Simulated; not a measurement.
# WS2 (model structure): second-harmonic generation and kin

Aim: the second-order susceptibility of WS2 (model structure), which has no centre of inversion. The structure is a model built here, which may or may not match a known phase.

Calculated with an electronic-structure code; DFT, PBE, plane-wave PAW, default files, scalar-relativistic, independent-particle optical response without local fields.

## 1. The structure

The cell holds 3 atoms: 1 W and 2 S. Its edges and angles: a = 3.223 Å, b = 3.223 Å, c = 30.084 Å, α = 90.0°, β = 90.0°, γ = 60.0°. All Mo replaced by W in a single layer of MoS2. Vacuum lies along c. The height across the vacuum is the one that the program set for its solve, not the one typed.

Structure file:

```cif
data_structure
_symmetry_space_group_name_H-M 'P 1'
_symmetry_Int_Tables_number 1
_cell_length_a 3.2225
_cell_length_b 3.2225
_cell_length_c 30.0842
_cell_angle_alpha 90.000
_cell_angle_beta 90.000
_cell_angle_gamma 60.000
_cell_volume 270.56
loop_
_atom_site_label
_atom_site_type_symbol
_atom_site_fract_x
_atom_site_fract_y
_atom_site_fract_z
_atom_site_occupancy
W1 W 0.66667 0.66667 0.31723 1
S2 S 0.00000 0.00000 0.26491 1
S3 S 0.00000 0.00000 0.36935 1
```

## 2. Relaxation

The structure was built or cut out here, so it is relaxed before any spectrum is computed.

This step: DFT, PBE, plane-wave PAW, default files, scalar-relativistic, relaxation.

Contents of input.yaml:

```yaml
crystal:
  lattice:
    - [3.22250549, 0.0, 0.0]
    - [1.61125275, 2.79077163, 0.0]
    - [0.0, 0.0, 19.08115]
  atoms:
    - { symbol: W, position: [0.66666667, 0.66666667, 0.50016434] }
    - { symbol: S, position: [0.0, 0.0, 0.41766492] }
    - { symbol: S, position: [0.0, 0.0, 0.58233508] }
  periodic: [true, true, false]
kpoints:
  mp_grid: { grid: [10, 10, 1] }
scf:
  occupations: { method: fermi_dirac, width: 0.05 }
hamiltonian:
  xc: pbe
  pseudopotentials: { kind: paw }
output:
  forces: true
  stress: true
relax:
  f_tol: 0.02
  max_steps: 50
  cell: {}
```

The run is started by

```
$ dft run input.yaml --threads 4 --pin off --max-ram 8192MiB --backend cpu --events-out ev --progress --plain --runs-dir out
```

Numbers of over 12 decimals in the logs are rounded to 6 here.

What it wrote:

```text
[...]
cell:  # Å, volume = 264.8517 Å³
    - [3.188356, -2.8561602322691675e-9, 0]
    - [1.594178, 2.761198, 0]
    - [0, 0, 30.084192]
  atoms:
    - { symbol: W, position: [0.666667, 0.666667, 0.317164] }
    - { symbol: S, position: [-1.4181162131837423e-16, -9.670583705660598e-17, 0.264980] }
    - { symbol: S, position: [-1.418641178865967e-16, -9.662709220429943e-17, 0.369348] }
[key lines of the parts left out:]
SCF converged after 7 iterations
Free energy (F): -12191.437038 eV
Fermi energy:    -4.765082 eV
P = ½ c Tr σ = -0.0155 N/m
```

Run time: 3.1 s. Hardware: 4 threads of AMD EPYC 9R45, shared host; peak memory 0.58 GiB; 9.5 s of CPU time.

With the open boundary the program solves in a cell lengthened to 30.1 Å along the normal; volumes below are of that cell.

Step by step:

```
step  energy less that of the first step (eV)  largest force component (eV/Å)  volume (Å³)
   1                                   0.0000                          0.2766       270.56
   2                                  -0.0135                          0.0406       262.86
   3                                  -0.0146                          0.0178       264.85
  4*                                  -0.0144                          0.0178       264.85
```

Relaxation steps marked * repeat the geometry before them on a plane-wave basis chosen anew for their cell, so energy and pressure can jump there.

The run keeps the 6 symmetry operations that it works with, so distortions that break them were not tested.

```
cell as run  before  after  change
      a (Å)   3.223  3.188  -1.1 %
      b (Å)   3.223  3.188  -1.1 %
```

The relaxed structure:

```cif
data_structure
_symmetry_space_group_name_H-M 'P 1'
_symmetry_Int_Tables_number 1
_cell_length_a 3.1884
_cell_length_b 3.1884
_cell_length_c 30.0842
_cell_angle_alpha 90.000
_cell_angle_beta 90.000
_cell_angle_gamma 60.000
_cell_volume 264.85
loop_
_atom_site_label
_atom_site_type_symbol
_atom_site_fract_x
_atom_site_fract_y
_atom_site_fract_z
_atom_site_occupancy
W1 W 0.66667 0.66667 0.31716 1
S2 S 0.00000 0.00000 0.26498 1
S3 S 0.00000 0.00000 0.36935 1
```

The relaxation ends with a largest force component of 0.018 eV/Å.

## 3. Ground state and bands

The self-consistent density comes first; it also tells whether there is a gap, which decides the occupations and the need for a Drude term.

This step: DFT, PBE, plane-wave PAW, default files, scalar-relativistic, ground state.

Contents of input.yaml:

```yaml
crystal:
  lattice:
    - [3.1883564018, -2.9e-09, 0.0]
    - [1.5941782034, 2.7611976389, 0.0]
    - [0.0, 0.0, 18.14]
  atoms:
    - { symbol: W, position: [0.6666666667, 0.6666666667, 0.5000003343] }
    - { symbol: S, position: [0.0, 0.0, 0.4134561633] }
    - { symbol: S, position: [0.0, 0.0, 0.5865438367] }
kpoints:
  mp_grid: { grid: [10, 10, 1] }
  band_path:
    path:
      - [0.0, 0.0, 0.0]
      - [0.0, -0.5, 0.0]
      - [0.33333333, -0.33333333, 0.0]
      - [0.0, 0.0, 0.0]
    npoints: 20
scf:
  occupations: { method: fermi_dirac, width: 0.05 }
  n_extra_bands: 7
hamiltonian:
  xc: pbe
  pseudopotentials: { kind: paw }
output:
  forces: true
  stress: true
  populations: true
  write_bands: true
```

What it wrote:

```text
[...]
Crystal: 3 atoms, lattice volume = 159.699 Å³
Basis set: ecut = 420 eV, 3145 PW (Γ), exchange–correlation on 48×48×250 points (8 copies of the dense FFT grid, shifted against one another)
Bands: 20, of which v1, the nominal top of the filled ones, is band 13 counted from 1 (12 counted from 0)
[...]
k-points: 14 of 100 (time reversal used)
[...]
SCF 1 converged in 8 iterations: F = -12191.437042 eV  dr2 = 3.83e-10
[...]
SCF converged after 8 iterations
[...]
Free energy (F): -12191.437042 eV
[...]
Fermi energy:    0.841023 eV
[...]
```

Wall time 1 s (4 threads); peak memory 0.52 GiB; 3.6 s of CPU time.

This step gave:

```
free energy                  : -12191.4370 eV
Fermi energy                 : 0.8410 eV
gap by band count            : 2.029 eV
electrons                    : 26
symmetry operations          : 12
gap on the k-mesh            : 2.029 eV
gap on the path              : 1.803 eV
least direct gap on the path : 1.803 eV
```

There is a gap, 1.80 eV on the path. The cell is left with forces up to 0.02 eV/Å after its relaxation.

## 4. Spectrum

The spectrum is a sum over vertical transitions between filled and empty bands at the fixed density, so many empty bands are needed.

This step: DFT, PBE, plane-wave PAW, default files, scalar-relativistic, independent-particle optical response without local fields.

input.yaml, the sections that differ from step 3:

```yaml
kpoints:
  mp_grid: { grid: [10, 10, 1] }
scf:
  occupations: { method: fixed }
output:
  optics:
    e_range: [0, 15]
    de: 0.05
    sigma: 0.1
    nscf_kmesh: { grid: [18, 18, 1] }
    bands: { spectra_wanted_up_to: 15 }
# crystal, hamiltonian: as in step 3
```

What it wrote:

```text
Warning: the atoms were moved onto the symmetric positions of the space group found under crystal.symmetry.tolerance 1.0e-5 (fractional; no operation is sought that the atoms, as they stand in a round, miss by more than twice it, and no atom is moved by as much as it), and the run uses the moved positions. Before a round's move an operation carried an atom to 8.09e-6 Å from where it should land, the largest such dist [...]
[...]
Crystal: 3 atoms, lattice volume = 159.699 Å³
Basis set: ecut = 420 eV, 3145 PW (Γ)
Bands: 17, of which v1, the nominal top of the filled ones, is band 13 counted from 1 (12 counted from 0)
Symmetry: 12 space group operations
[...]
k-points: 14 of 100 (time reversal used)
[...]
SCF iter   1: F=—  HF=-12191.431161 eV  |F-HF|=—  |Δ(HF+E_count)|=         —  Δρ=3.30e-3  dr2=2.13e-2  ethr=1.77e-3  ⟨swp⟩=6.1  Hψ=1260  notcnv=0  defer=22
[...]
SCF iter   9: F=-12191.437239 eV  HF=-12191.437239 eV  |F-HF|=0.00e0  |Δ(HF+E_count)|=  2.84e-10  Δρ=6.02e-8  dr2=7.54e-12  ethr=1.00e-12  ⟨swp⟩=6.1  Hψ=1378  notcnv=0
SCF 1 converged in 9 iterations: F = -12191.437239 eV  dr2 = 7.54e-12
[...]
NSCF: frozen V_eff on 37 k-points
[...]
output.optics: what the bands over the 49 summed would add to eps1, eps2 and the energy-loss function is held between a lower and an upper bound (8 Lanczos steps). eps1, eps2 and their loss function (loss_summed_bands) are given on every row as the summed bands alone make them. Along an axis, on a row where the two bounds hold the loss function to about 1 % of the greater of itself and 0.5 % of |1/eps|, its cell (loss_completed) is given, with the completed eps1 and eps2 that it is formed of (a cell that is left empty reads nan in the table and null in the record). The two bounds hold it so along every axis on all 301 rows up to 15.000 eV. [rest of the remark cut]
SCF converged after 9 iterations
Free energy (F): -12191.437239 eV
[...]
Internal energy: -12191.437239 eV  (E = F + TS)
E sigma→0 (E₀):  -12191.437239 eV
Fermi energy:    -0.145521 eV
[...]
--- Band table (eV; the first three rows and the last of 14) ---
  k-point 0: bands = [... 9 lower, -2.2057, -1.7366, -1.7366, -0.1455, 2.7568, 2.7568, 2.9092, 2.9092]
  k-point 1: bands = [... 9 lower, -2.7347, -1.9852, -1.4962, -0.2365, 2.5451, 2.6368, 2.7689, 3.0523]
  k-point 2: bands = [... 9 lower, -2.5172, -2.3847, -1.5905, -0.6524, 2.1792, 2.5069, 2.7805, 3.6674]
  k-point 13: bands = [... 9 lower, -3.9256, -3.4124, -2.3757, -0.2678, 1.8836, 3.2696, 3.7341, 5.2682]
```

The job ended after 7.4 s (4 threads; peak memory 1 GiB; 28 s of CPU time).

The column dr2 measures how far the density is from self-consistency, as an energy; F and HF (Harris–Foulkes) agree once it is small.

Numbers from this step:

```
static polarisability along x                         : 6.594 Å
onset (0.5 % absorbance, or the direct gap if higher) : 1.803 eV
strongest absorbance peak                             : 3.045 eV
peak absorbance                                       : 25.03 %
least direct gap on the mesh                          : 1.803 eV
bands summed                                          : 49
spectra valid up to                                   : 20.32 eV
program's estimate of the k-sum error in Im epsilon   : 0.08 %
electrons in the f-sum                                : 21.11
```

The absorbance of the free sheet, E ∥ x or y has structure finer than the step of the table below, so its rows give means over 0.5 eV, whole bins alone (the curve runs from 0 to 15 eV). Peaks (eV: height): 3.05: 25.0, 4.10: 19.0, 5.70: 18.0, 6.60: 18.6, 7.35: 17.1, 10.25: 14.6, 11.30: 16.5.

Absorbance of the free sheet, E ∥ x or y against photon energy; means over each step:

photon energy (eV), absorbance of the free sheet, E ∥ x or y (%) and a bar from the least value:
```
      1.0        0.0 
      1.5        0.1 
      2.0        3.7 #####
      2.5        7.1 ##########
      3.0       20.6 ##############################
      3.5       12.6 ##################
      4.0       14.5 #####################
      4.5       16.8 ########################
      5.0       16.2 ########################
      5.5       15.7 #######################
      6.0       14.8 ######################
      6.5       15.6 #######################
      7.0       14.5 #####################
      7.5       12.2 ##################
      8.0        9.6 ##############
      8.5       11.5 #################
      9.0        8.8 #############
      9.5       10.6 ###############
     10.0       12.7 ##################
     10.5       11.7 #################
     11.0       13.6 ####################
     11.5       12.9 ###################
     12.0       11.4 #################
     12.5       10.9 ################
     13.0       10.9 ################
     13.5        8.4 ############
     14.0        8.9 #############
     14.5        7.0 ##########
```

## 5. Second-order susceptibility

Perturbation theory gives the static χ(2) as a third derivative of the energy, with local fields and without empty bands; it vanishes with a centre of inversion.

This step: DFT, PBE, plane-wave PAW, default files, scalar-relativistic, static second-order response by perturbation theory.

input.yaml, the sections that differ from step 4:

```yaml
crystal:
  lattice:
    - [3.1883564018, -2.9e-09, 0.0]
    - [1.5941782034, 2.7611976389, 0.0]
    - [0.0, 0.0, 18.14]
  atoms:
    - { symbol: W, position: [0.6666666667, 0.6666666667, 0.5000003343] }
    - { symbol: S, position: [0.0, 0.0, 0.4134561633] }
    - { symbol: S, position: [0.0, 0.0, 0.5865438367] }
  periodic: [true, true, false]
dielectric:
  raman: true
# kpoints, scf, hamiltonian: as in step 4
# output: removed
```

What it wrote:

```text
[...]
Crystal: 3 atoms, lattice volume = 264.811 Å³
Basis set: ecut = 420 eV, 5249 PW (Γ), exchange–correlation on 48×48×432 points (8 copies of the dense FFT grid, shifted against one another)
Bands: 17, of which v1, the nominal top of the filled ones, is band 13 counted from 1 (12 counted from 0)
[...]
k-points: 31 of 100 (irreducible under 2 space group operations, time reversal used)
[...]
SCF 1 converged in 9 iterations: F = -12191.437038 eV  dr2 = 4.11e-12
[...]
DFPT response loops at Γ: preconditioner auto → none (the input reference at scf.mixing.eps_inf says where Resta's filter doesn't serve); β = 0.50; Broyden in place of MSR1
[...]
Bands: 14, of which v1, the nominal top of the filled ones, is band 13 counted from 1 (12 counted from 0)
k-points: 171
[...]
SCF 1 converged in 6 iterations: F = -12191.430204 eV  dr2 = 1.39e-11
[...]
SCF converged after 9 iterations
Free energy (F): -12191.437038 eV
[...]
Fermi energy:    -5.751630 eV
[...]
ε∞ (high-frequency dielectric tensor):
[...]
α∞ (the layer's polarisability for a field applied outside it; Å, Gaussian; ε∞ is over the cell's 30.080 Å):
[...]
solved inside a basis spanned on kpoints, on 18×18×2 k-points transformed towards the longest dipole: ε∞ is read to err by 1.1e-2, Z* by 1.5e-2 e (field_mesh: kpoints solves on kpoints); Z* is corrected for what the basis lacks
[...]
```

Wall time 2 min (4 threads); peak memory 2.7 GiB.

Numbers from this step:

| Item | Value |
| --- | --- |
| largest chi(2) component at low energy | 20.08 nm pm/V |

Static second-order susceptibility; symmetry ties some of these components together, cell value times cell height. Chi2, by row:

```
component  χ(2) (nm·pm/V)
      xxy          -20.08
      yyy           20.08
```

## 6. Results

* gap on the path: 1.80 eV
* least direct gap on the path: 1.80 eV
* static polarisability along x: 6.59 Å
* onset (0.5 % absorbance, or the direct gap if higher): 1.80 eV
* strongest absorbance peak: 3.05 eV
* peak absorbance: 25.0 %
* largest chi(2) component at low energy (second-order susceptibility): 20.1 nm pm/V

The largest component at low energy is 20.1 nm pm/V. In the base spectrum excitons and phonon-assisted transitions are missing, and so are local fields; PBE gaps are as a rule too small, which pulls the onset down and the polarisability up. In the base run ε includes the program's bounded estimate of what the bands above those summed add. Spin-orbit coupling is left out although heavy atoms are present. In the base run the cell is 18.1 Å high, and the in-plane polarisability is (ε − 1) times that height over 4π; a run in another cell uses its own height.

[Logs are printed without paths, hosts, clocks, repeated set-up lines and the standing remarks that a program may print on its own settings, such as how far it seeks lower states.]

[Hosts, paths, dates, database ids (printed as entryN), source tags and the programs' standing remarks are cut or masked in the printed files.]
